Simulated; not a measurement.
Rows from a G0W0 calculation on Sn on the Hf site plus O vacancy in HfO2 (23-atom cell) (G0W0 on LDA, plane waves, PAW; PAW set soft_1; 3×3×3 mesh, 536 empty bands, screening to 130 eV, PAW set soft_1 files), in eV. Spin-orbit coupling is left out.

```tsv
row	k	band	start	Σx	Σc at the solution	Vxc
A	(0.333, 0.333, 0.000)	v1	12.899	-20.794	2.432	-18.161
B	(0.333, -0.333, 0.333)	c2	16.264	-11.437	-4.467	-17.256
C	(0.333, -0.333, 0.333)	c1	15.667	-11.377	-4.014	-16.560
D	(0.333, -0.333, 0.333)	v1	12.944	-20.808	2.377	-18.244
E	(0.333, 0.333, 0.000)	c2	16.222	-11.176	-4.546	-17.102
F	(0.333, 0.333, 0.000)	c1	15.430	-11.335	-3.963	-16.454
```

Question: Work out each quasiparticle level and how far it moved.

The quasiparticle equation reads E = start + Σx + Σc(E) − Vxc.

```tsv
row	E (eV)	shift (eV)
A	12.698	−0.201
B	17.616	+1.352
C	16.836	+1.169
D	12.756	−0.188
E	17.601	+1.380
F	16.586	+1.156
```

The gap over the computed points goes from 2.49 eV to 3.83 eV.

Limits: not at the basis limit; no spin-orbit coupling.

Wall times in the study that this comes from, which may hold more runs than are used here (23 to 24 atoms, charge 0 to +1, k-mesh 3×3×3, cutoff 420 eV), all on 1 × NVIDIA H100 80GB HBM3 (shared by up to 6 runs) with 3 threads of AMD EPYC 7R13 (Zen 3), shared host:

| run | level | formula | empty bands | screening cutoff | frequencies | runs | wall time |
| --- | --- | --- | --- | --- | --- | --- | --- |
| SCF | LDA | various | – | – | – | 4 | 6.9 to 16 s each |
| G0W0 | LDA | various | 189 to 536 | 65 eV to 130 eV | contour deformation | 8 | 71 s to 4.4 min each |
| SCF | HSE06 | various | – | – | – | 4 | 45 to 83 s each |
| SCF | LDA, spin-polarised | Hf8HO15; Hf7SnO15; Hf8SeO15 | – | – | – | 3 | 17 to 25 s each |

[Paths, hosts, dates, memory and timing lines, banners, echoed tables and standing remarks are left out of the program output.]

[Logs are printed without paths, hosts, clocks, repeated set-up lines and the standing remarks that a program may print on its own settings, such as how far it seeks lower states.]

[Runs of the session that timed out or met a known fault of the program may be left out.]

[Cells called generated may have been cut or substituted from an entry of the Crystallography Open Database or the Materials Project.]

[Hosts, paths, dates, database ids (printed as entryN), source tags and the programs' standing remarks are cut or masked in the printed files.]
